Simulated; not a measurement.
# GaN under biaxial strain, [001] free, part 2 of 3

How do the gap, the valleys and the masses of GaN change in a film strained to its substrate, grown along [001]? The cell was relaxed beforehand at this level; its volume lies 0.6 % under that of the starting entry.

DFT r2SCAN, spin-orbit coupling, plane waves, PAW; PAW set soft_1.

So far, gap on the ground-state mesh (eV): step 2 (tight relaxation) 2.17; step 4 (band edges, strain +0 %) 2.17; step 6 (band edges, strain -0.5 %) 2.18; step 8 (band edges, strain +0.5 %) 2.11.

## Step 10: Band edges, strain -1 %

Contents of input.yaml:

```yaml
crystal:
  lattice:
    - [0.0, 2.2263894058, 2.2726870062]
    - [2.2263894058, 0.0, 2.2726870062]
    - [2.2263894058, 2.2263894058, 0.0]
  atoms:
    - { symbol: Ga, position: [0.0, 0.0, 0.0] }
    - { symbol: "N", position: [0.25, 0.25, 0.25] }
kpoints:
  mp_grid: { grid: [8, 8, 8] }
hamiltonian:
  xc: r2scan
  pseudopotentials: { kind: paw_fr, paw: { folder: soft_1 } }
scf:
  occupations: { method: gaussian, width: 0.01 }
  n_extra_bands: 16
output:
  eigenvalues: true
  eigenstates:
    kpoints:
      - [0.0, 0.0, 0.0]
      - [0.0, 0.002834727, 0.002834727]
      - [0.002834727, 0.0, 0.002834727]
      - [0.002893675, 0.002893675, 0.0]
      - [0.002004455, 0.002004455, 0.004008909]
      - [-0.002004455, 0.002004455, 0.0]
      - [0.002046137, 0.004050592, 0.002004455]
      - [-0.002046137, -4.1682e-05, 0.002004455]
      [... 98 more points cut here ...]
basis:
  ecutwfc: 600.0
magnetization:
  noncollinear: true
  spin_orbit: true
checkpoint:
  read: start.run
  write: ck
  compress: false
  write_wavefunctions: false
  write_every: 100000
```

Run with:

```bash
> dft run input.yaml --threads 4 --pin off --max-ram 9216MiB --backend cpu --events-out ev --progress --plain --runs-dir out
```

Numbers of over 12 decimals in the logs are rounded to 6 here.

What it wrote:

```text
[...]
Crystal: 2 atoms, lattice volume = 22.531 Å³
Basis set: ecut = 600 eV, 733 PW (Γ), exchange–correlation on 108×108×108 points (64 copies of the dense FFT grid, shifted against one another)
Bands: 34, of which v1, the nominal top of the filled ones, is band 18 counted from 1 (17 counted from 0)
Symmetry: 8 space group operations + 8 with time reversal
[...]
k-point 0: bands = [... 14 lower, 9.6307, 9.6307, 9.6364, 9.6364, 11.8338, 11.8338, 20.5156, 20.5156, ... 12 higher]
  k-point 1: bands = [... 14 lower, 9.3874, 9.3916, 9.4696, 9.4743, 12.9822, 12.9825, 19.9740, 20.0069, ... 12 higher]
  k-point 2: bands = [... 14 lower, 8.9925, 8.9976, 9.1101, 9.1167, 14.2548, 14.2555, 19.1602, 19.1785, ... 12 higher]
  k-point 58: bands = [... 14 lower, 6.8501, 6.8501, 6.8918, 6.8918, 13.4726, 13.4726, 17.1968, 17.1968, ... 12 higher]
[key lines of the parts left out:]
SCF converged after 2 iterations
Magnetization: |M| = 0.0000 μB,  M = (+0.0000, +0.0000, +0.0000) μB
Free energy (F): -4173.880213 eV
Fermi energy:    10.735113 eV
```

It took 32 s on 4 threads of Intel Xeon at 2.50GHz (Skylake/Cascade Lake), shared host; peak memory 0.61 GiB.

Principal masses from central differences at 0.008 and 0.03 1/Å; none where several bands meet, where no mass tensor could be fitted or where the gap at the point is too small for a parabola; none for the valence maximum, since another band lies close below it and the curvature changes within a few kT or between the two step lengths. Band extrema:

| band | point | k1 | k2 | k3 | valleys in the zone | degeneracy | E - E_VBM (eV) | direct gap there (eV) | m1 (m_e) | m2 (m_e) | m3 (m_e) | DOS mass of one valley (m_e) | conductivity mass (m_e) | non-parabolicity (1/eV) |
| --- | --- | --- | --- | --- | --- | --- | --- | --- | --- | --- | --- | --- | --- | --- |
| conduction | Γ | 0 | 0 | 0 | 1 | 2 | 2.197 | 2.197 | 0.174 | 0.174 | 0.178 | 0.175 | 0.175 | - |
| valence | Γ | 0 | 0 | 0 | 1 | 2 | 0 | 2.197 | - | - | - | - | - | - |

The gap is 2.197 eV, +30 meV against the first member of the series.

## Step 11: Cell, strain +1 %

The cell differs from the one that the last finished run ended in (c 3.149 → 3.212 Å, α 60.3 → 59.7°, β 60.3 → 59.7°, γ 59.3 → 60.7°; other edges change by under 0.2 %).

input.yaml, the sections that differ from step 10:

```yaml
crystal:
  lattice:
    - [0.0, 2.2713669696, 2.2245205163]
    - [2.2713669696, 0.0, 2.2245205163]
    - [2.2713669696, 2.2713669696, 0.0]
  atoms:
    - { symbol: Ga, position: [0.0, 0.0, 0.0] }
    - { symbol: "N", position: [0.25, 0.25, 0.25] }
scf:
  occupations: { method: gaussian, width: 0.02 }
output:
  forces: true
  stress: true
  eigenvalues: true
# kpoints, hamiltonian, basis, magnetization: as in step 10
# checkpoint: removed
```

What it wrote:

```text
[...]
Crystal: 2 atoms, lattice volume = 22.953 Å³
Basis set: ecut = 600 eV, 741 PW (Γ), exchange–correlation on 108×108×108 points (64 copies of the dense FFT grid, shifted against one another)
Bands: 26, of which v1, the nominal top of the filled ones, is band 18 counted from 1 (17 counted from 0)
Symmetry: 8 space group operations + 8 with time reversal
[...]
k-point 1: bands = [... 14 lower, 9.1101, 9.1137, 9.1887, 9.1930, 12.5861, 12.5864, 19.5701, 19.6013, ... 4 higher]
  k-point 2: bands = [... 14 lower, 8.7247, 8.7295, 8.8372, 8.8436, 13.8499, 13.8506, 18.7648, 18.7817, ... 4 higher]
  k-point 58: bands = [... 14 lower, 6.4186, 6.4186, 6.4611, 6.4611, 12.9979, 12.9979, 16.3327, 16.3327, ... 4 higher]
[key lines of the parts left out:]
SCF converged after 8 iterations
Magnetization: |M| = 0.0000 μB,  M = (+0.0000, +0.0000, +0.0000) μB
Free energy (F): -4173.880413 eV
Fermi energy:    10.402440 eV
P = ⅓ Tr σ = -1.7594 GPa (-17.594 kbar)
```

The job ended after 14 s (4 threads; peak memory 0.61 GiB).

With a free strain of -1.08 %, built into this cell, the stress on the free axis is gone.

## Step 12: Band edges, strain +1 %

input.yaml, the sections that differ from step 11:

```yaml
scf:
  occupations: { method: gaussian, width: 0.01 }
  n_extra_bands: 16
output:
  eigenvalues: true
  eigenstates:
    kpoints:
      - [0.0, 0.0, 0.0]
      - [0.0, 0.002891994, 0.002891994]
      - [0.002891994, 0.0, 0.002891994]
      - [0.002832347, 0.002832347, 0.0]
      - [0.002044949, 0.002044949, 0.004089897]
      - [-0.002044949, 0.002044949, 0.0]
      - [0.002002772, 0.004047721, 0.002044949]
      - [-0.002002772, 4.2177e-05, 0.002044949]
      [... 98 more points cut here ...]
checkpoint:
  read: start.run
  write: ck
  compress: false
  write_wavefunctions: false
  write_every: 100000
# crystal, kpoints, hamiltonian, basis, magnetization: as in step 11
```

What it wrote:

```text
[...]
Crystal: 2 atoms, lattice volume = 22.953 Å³
Basis set: ecut = 600 eV, 741 PW (Γ), exchange–correlation on 108×108×108 points (64 copies of the dense FFT grid, shifted against one another)
Bands: 34, of which v1, the nominal top of the filled ones, is band 18 counted from 1 (17 counted from 0)
Symmetry: 8 space group operations + 8 with time reversal
[...]
k-point 0: bands = [... 14 lower, 9.2894, 9.2894, 9.3792, 9.3792, 11.4257, 11.4257, 20.1104, 20.1104, ... 12 higher]
  k-point 1: bands = [... 14 lower, 9.1102, 9.1138, 9.1887, 9.1930, 12.5861, 12.5864, 19.5701, 19.6013, ... 12 higher]
  k-point 2: bands = [... 14 lower, 8.7247, 8.7296, 8.8372, 8.8436, 13.8499, 13.8506, 18.7648, 18.7817, ... 12 higher]
  k-point 58: bands = [... 14 lower, 6.4186, 6.4186, 6.4611, 6.4611, 12.9979, 12.9979, 16.3327, 16.3327, ... 12 higher]
[key lines of the parts left out:]
SCF converged after 2 iterations
Magnetization: |M| = 0.0000 μB,  M = (+0.0000, +0.0000, +0.0000) μB
Free energy (F): -4173.880413 eV
Fermi energy:    10.402464 eV
```

Elapsed: 24 s, on 4 threads; peak memory 0.62 GiB; 87 s of CPU time.

Principal masses from central differences at 0.008 and 0.03 1/Å; none where several bands meet, where no mass tensor could be fitted or where the gap at the point is too small for a parabola; none for the valence maximum, since another band lies close below it and the curvature changes within a few kT or between the two step lengths. Band extrema:

| band | point | k1 | k2 | k3 | valleys in the zone | degeneracy | E - E_VBM (eV) | direct gap there (eV) | m1 (m_e) | m2 (m_e) | m3 (m_e) | DOS mass of one valley (m_e) | conductivity mass (m_e) | non-parabolicity (1/eV) |
| --- | --- | --- | --- | --- | --- | --- | --- | --- | --- | --- | --- | --- | --- | --- |
| conduction | Γ | 0 | 0 | 0 | 1 | 2 | 2.046 | 2.046 | 0.164 | 0.169 | 0.169 | 0.167 | 0.167 | - |
| valence | Γ | 0 | 0 | 0 | 1 | 2 | 0 | 2.046 | - | - | - | - | - | - |

The gap is 2.046 eV, -121 meV against the first member of the series.

## Step 13: Cell, strain -1.5 %

The cell differs from the one that the last finished run ended in (c 3.212 → 3.133 Å, α 59.7 → 60.5°, β 59.7 → 60.5°, γ 60.7 → 59.0°; other edges change by under 0.2 %).

input.yaml, the sections that differ from step 12:

```yaml
crystal:
  lattice:
    - [0.0, 2.2151450149, 2.2842779862]
    - [2.2151450149, 0.0, 2.2842779862]
    - [2.2151450149, 2.2151450149, 0.0]
  atoms:
    - { symbol: Ga, position: [0.0, 0.0, 0.0] }
    - { symbol: "N", position: [0.25, 0.25, 0.25] }
scf:
  occupations: { method: gaussian, width: 0.02 }
output:
  forces: true
  stress: true
  eigenvalues: true
# kpoints, hamiltonian, basis, magnetization: as in step 12
# checkpoint: removed
```

What it wrote:

```text
[...]
Crystal: 2 atoms, lattice volume = 22.417 Å³
Basis set: ecut = 600 eV, 741 PW (Γ), exchange–correlation on 108×108×108 points (64 copies of the dense FFT grid, shifted against one another)
Bands: 26, of which v1, the nominal top of the filled ones, is band 18 counted from 1 (17 counted from 0)
Symmetry: 8 space group operations + 8 with time reversal
[...]
k-point 1: bands = [... 14 lower, 9.4436, 9.4484, 9.5679, 9.5724, 13.0901, 13.0906, 20.0650, 20.1136, ... 4 higher]
  k-point 2: bands = [... 14 lower, 9.0370, 9.0426, 9.2148, 9.2211, 14.3632, 14.3644, 19.2437, 19.2711, ... 4 higher]
  k-point 58: bands = [... 14 lower, 6.9656, 6.9656, 7.0071, 7.0071, 13.6048, 13.6048, 17.4204, 17.4204, ... 4 higher]
[key lines of the parts left out:]
SCF converged after 8 iterations
Magnetization: |M| = 0.0000 μB,  M = (+0.0000, +0.0000, +0.0000) μB
Free energy (F): -4173.875133 eV
Fermi energy:    10.837825 eV
P = ⅓ Tr σ = 2.8895 GPa (28.895 kbar)
```

Wall time 16 s (4 threads); peak memory 0.6 GiB; 54 s of CPU time.

With a free strain of +1.57 %, built into this cell, the stress on the free axis is gone.

## Step 14: Band edges, strain -1.5 %

input.yaml, the sections that differ from step 13:

```yaml
scf:
  occupations: { method: gaussian, width: 0.01 }
  n_extra_bands: 16
output:
  eigenvalues: true
  eigenstates:
    kpoints:
      - [0.0, 0.0, 0.0]
      - [0.0, 0.00282041, 0.00282041]
      - [0.00282041, 0.0, 0.00282041]
      - [0.002908433, 0.002908433, 0.0]
      - [0.001994331, 0.001994331, 0.003988662]
      - [-0.001994331, 0.001994331, 0.0]
      - [0.002056573, 0.004050904, 0.001994331]
      - [-0.002056573, -6.2242e-05, 0.001994331]
      [... 98 more points cut here ...]
checkpoint:
  read: start.run
  write: ck
  compress: false
  write_wavefunctions: false
  write_every: 100000
# crystal, kpoints, hamiltonian, basis, magnetization: as in step 13
```

What it wrote:

```text
[...]
Crystal: 2 atoms, lattice volume = 22.417 Å³
Basis set: ecut = 600 eV, 741 PW (Γ), exchange–correlation on 108×108×108 points (64 copies of the dense FFT grid, shifted against one another)
Bands: 34, of which v1, the nominal top of the filled ones, is band 18 counted from 1 (17 counted from 0)
Symmetry: 8 space group operations + 8 with time reversal
[...]
k-point 0: bands = [... 14 lower, 9.7263, 9.7263, 9.7317, 9.7317, 11.9440, 11.9440, 20.6272, 20.6272, ... 12 higher]
  k-point 1: bands = [... 14 lower, 9.4436, 9.4484, 9.5679, 9.5724, 13.0901, 13.0906, 20.0650, 20.1136, ... 12 higher]
  k-point 2: bands = [... 14 lower, 9.0370, 9.0426, 9.2149, 9.2211, 14.3632, 14.3644, 19.2437, 19.2711, ... 12 higher]
  k-point 58: bands = [... 14 lower, 6.9656, 6.9656, 7.0071, 7.0071, 13.6048, 13.6048, 17.4204, 17.4204, ... 12 higher]
[key lines of the parts left out:]
SCF converged after 2 iterations
Magnetization: |M| = 0.0000 μB,  M = (+0.0000, +0.0000, +0.0000) μB
Free energy (F): -4173.875133 eV
Fermi energy:    10.837842 eV
```

The job ended after 25 s (4 threads; peak memory 0.61 GiB; 91 s of CPU time).

Principal masses from central differences at 0.008 and 0.03 1/Å; none where several bands meet, where no mass tensor could be fitted or where the gap at the point is too small for a parabola; none for the valence maximum, since another band lies close below it and the curvature changes within a few kT or between the two step lengths. Band extrema:

| band | point | k1 | k2 | k3 | valleys in the zone | degeneracy | E - E_VBM (eV) | direct gap there (eV) | m1 (m_e) | m2 (m_e) | m3 (m_e) | DOS mass of one valley (m_e) | conductivity mass (m_e) | non-parabolicity (1/eV) |
| --- | --- | --- | --- | --- | --- | --- | --- | --- | --- | --- | --- | --- | --- | --- |
| conduction | Γ | 0 | 0 | 0 | 1 | 2 | 2.212 | 2.212 | 0.175 | 0.175 | 0.181 | 0.177 | 0.177 | - |
| valence | Γ | 0 | 0 | 0 | 1 | 2 | 0 | 2.212 | - | - | - | - | - | - |

The gap is 2.212 eV, +45 meV against the first member of the series.

## Step 15: Cell, strain +1.5 %

The cell differs from the one that the last finished run ended in (c 3.133 → 3.228 Å, α 60.5 → 59.5°, β 60.5 → 59.5°, γ 59.0 → 61.0°; other edges change by under 0.2 %).

input.yaml, the sections that differ from step 14:

```yaml
crystal:
  lattice:
    - [0.0, 2.2826113605, 2.2121566328]
    - [2.2826113605, 0.0, 2.2121566328]
    - [2.2826113605, 2.2826113605, 0.0]
  atoms:
    - { symbol: Ga, position: [0.0, 0.0, 0.0] }
    - { symbol: "N", position: [0.25, 0.25, 0.25] }
scf:
  occupations: { method: gaussian, width: 0.02 }
output:
  forces: true
  stress: true
  eigenvalues: true
# kpoints, hamiltonian, basis, magnetization: as in step 14
# checkpoint: removed
```

What it wrote:

```text
[...]
Crystal: 2 atoms, lattice volume = 23.052 Å³
Basis set: ecut = 600 eV, 757 PW (Γ), exchange–correlation on 108×108×108 points (64 copies of the dense FFT grid, shifted against one another)
Bands: 26, of which v1, the nominal top of the filled ones, is band 18 counted from 1 (17 counted from 0)
Symmetry: 8 space group operations + 8 with time reversal
[...]
k-point 1: bands = [... 14 lower, 9.0279, 9.0317, 9.1440, 9.1480, 12.4948, 12.4952, 19.4597, 19.5048, ... 4 higher]
  k-point 2: bands = [... 14 lower, 8.6362, 8.6414, 8.8025, 8.8086, 13.7550, 13.7561, 18.6529, 18.6773, ... 4 higher]
  k-point 58: bands = [... 14 lower, 6.3178, 6.3178, 6.3604, 6.3604, 12.8922, 12.8922, 16.1237, 16.1237, ... 4 higher]
[key lines of the parts left out:]
SCF converged after 8 iterations
Magnetization: |M| = 0.0000 μB,  M = (+0.0000, +0.0000, +0.0000) μB
Free energy (F): -4173.875789 eV
Fermi energy:    10.337207 eV
P = ⅓ Tr σ = -2.6014 GPa (-26.014 kbar)
```

Wall time 14 s (4 threads); peak memory 0.61 GiB.

With a free strain of -1.63 %, built into this cell, the stress on the free axis is gone.

## Step 16: Band edges, strain +1.5 %

input.yaml, the sections that differ from step 15:

```yaml
scf:
  occupations: { method: gaussian, width: 0.01 }
  n_extra_bands: 16
output:
  eigenvalues: true
  eigenstates:
    kpoints:
      - [0.0, 0.0, 0.0]
      - [0.0, 0.002906311, 0.002906311]
      - [0.002906311, 0.0, 0.002906311]
      - [0.002816605, 0.002816605, 0.0]
      - [0.002055072, 0.002055072, 0.004110145]
      - [-0.002055072, 0.002055072, 0.0]
      - [0.001991641, 0.004046713, 0.002055072]
      - [-0.001991641, 6.3432e-05, 0.002055072]
      [... 98 more points cut here ...]
checkpoint:
  read: start.run
  write: ck
  compress: false
  write_wavefunctions: false
  write_every: 100000
# crystal, kpoints, hamiltonian, basis, magnetization: as in step 15
```

What it wrote:

```text
[...]
Crystal: 2 atoms, lattice volume = 23.052 Å³
Basis set: ecut = 600 eV, 757 PW (Γ), exchange–correlation on 108×108×108 points (64 copies of the dense FFT grid, shifted against one another)
Bands: 34, of which v1, the nominal top of the filled ones, is band 18 counted from 1 (17 counted from 0)
Symmetry: 8 space group operations + 8 with time reversal
[...]
k-point 0: bands = [... 14 lower, 9.2102, 9.2102, 9.3438, 9.3438, 11.3306, 11.3306, 20.0173, 20.0173, ... 12 higher]
  k-point 1: bands = [... 14 lower, 9.0280, 9.0318, 9.1441, 9.1480, 12.4948, 12.4952, 19.4597, 19.5048, ... 12 higher]
  k-point 2: bands = [... 14 lower, 8.6363, 8.6414, 8.8025, 8.8086, 13.7550, 13.7561, 18.6529, 18.6773, ... 12 higher]
  k-point 58: bands = [... 14 lower, 6.3178, 6.3178, 6.3605, 6.3605, 12.8922, 12.8922, 16.1237, 16.1237, ... 12 higher]
[key lines of the parts left out:]
SCF converged after 2 iterations
Magnetization: |M| = 0.0000 μB,  M = (+0.0000, +0.0000, +0.0000) μB
Free energy (F): -4173.875789 eV
Fermi energy:    10.337233 eV
```

Run time: 24 s. Hardware: 4 threads; peak memory 0.62 GiB; 90 s of CPU time.

Principal masses from central differences at 0.008 and 0.03 1/Å; none where several bands meet, where no mass tensor could be fitted or where the gap at the point is too small for a parabola. Band extrema:

| band | point | k1 | k2 | k3 | valleys in the zone | degeneracy | E - E_VBM (eV) | direct gap there (eV) | m1 (m_e) | m2 (m_e) | m3 (m_e) | DOS mass of one valley (m_e) | conductivity mass (m_e) | non-parabolicity (1/eV) |
| --- | --- | --- | --- | --- | --- | --- | --- | --- | --- | --- | --- | --- | --- | --- |
| conduction | Γ | 0 | 0 | 0 | 1 | 2 | 1.987 | 1.987 | 0.161 | 0.167 | 0.167 | 0.165 | 0.165 | - |
| valence | Γ | 0 | 0 | 0 | 1 | 2 | 0 | 1.987 | 0.169 | 0.846 | 0.846 | 0.495 | 0.363 | - |

The gap is 1.987 eV, -181 meV against the first member of the series.

## Step 17: Cell, strain -2 %

The cell differs from the one that the last finished run ended in (c 3.228 → 3.117 Å, α 59.5 → 60.7°, β 59.5 → 60.7°, γ 61.0 → 58.6°; other edges change by under 0.2 %).

input.yaml, the sections that differ from step 16:

```yaml
crystal:
  lattice:
    - [0.0, 2.2039006239, 2.2958388975]
    - [2.2039006239, 0.0, 2.2958388975]
    - [2.2039006239, 2.2039006239, 0.0]
  atoms:
    - { symbol: Ga, position: [0.0, 0.0, 0.0] }
    - { symbol: "N", position: [0.25, 0.25, 0.25] }
scf:
  occupations: { method: gaussian, width: 0.02 }
output:
  forces: true
  stress: true
  eigenvalues: true
# kpoints, hamiltonian, basis, magnetization: as in step 16
# checkpoint: removed
```

What it wrote:

```text
[...]
Crystal: 2 atoms, lattice volume = 22.303 Å³
Basis set: ecut = 600 eV, 741 PW (Γ), exchange–correlation on 108×108×100 points (64 copies of the dense FFT grid, shifted against one another)
Bands: 26, of which v1, the nominal top of the filled ones, is band 18 counted from 1 (17 counted from 0)
Symmetry: 8 space group operations + 8 with time reversal
[...]
k-point 1: bands = [... 14 lower, 9.5015, 9.5068, 9.6688, 9.6732, 13.2002, 13.2008, 20.1541, 20.2174, ... 4 higher]
  k-point 2: bands = [... 14 lower, 9.0827, 9.0886, 9.3223, 9.3285, 14.4731, 14.4746, 19.3210, 19.3571, ... 4 higher]
  k-point 58: bands = [... 14 lower, 7.0838, 7.0838, 7.1251, 7.1251, 13.7418, 13.7418, 17.6464, 17.6464, ... 4 higher]
[key lines of the parts left out:]
SCF converged after 8 iterations
Magnetization: |M| = 0.0000 μB,  M = (+0.0000, +0.0000, +0.0000) μB
Free energy (F): -4173.867897 eV
Fermi energy:    10.942734 eV
P = ⅓ Tr σ = 3.9153 GPa (39.153 kbar)
```

It took 14 s on 4 threads; peak memory 0.6 GiB; 48 s of CPU time.

With a free strain of +2.09 %, built into this cell, the stress on the free axis is gone.

(Part 2 of 3 ends here.)

[Launcher and loader lines and one remark on files are left out of these logs.]

[Logs are printed without paths, hosts, clocks, repeated set-up lines and the standing remarks that a program may print on its own settings, such as how far it seeks lower states.]

[Hosts, paths, dates, database ids (printed as entryN), source tags and the programs' standing remarks are cut or masked in the printed files.]
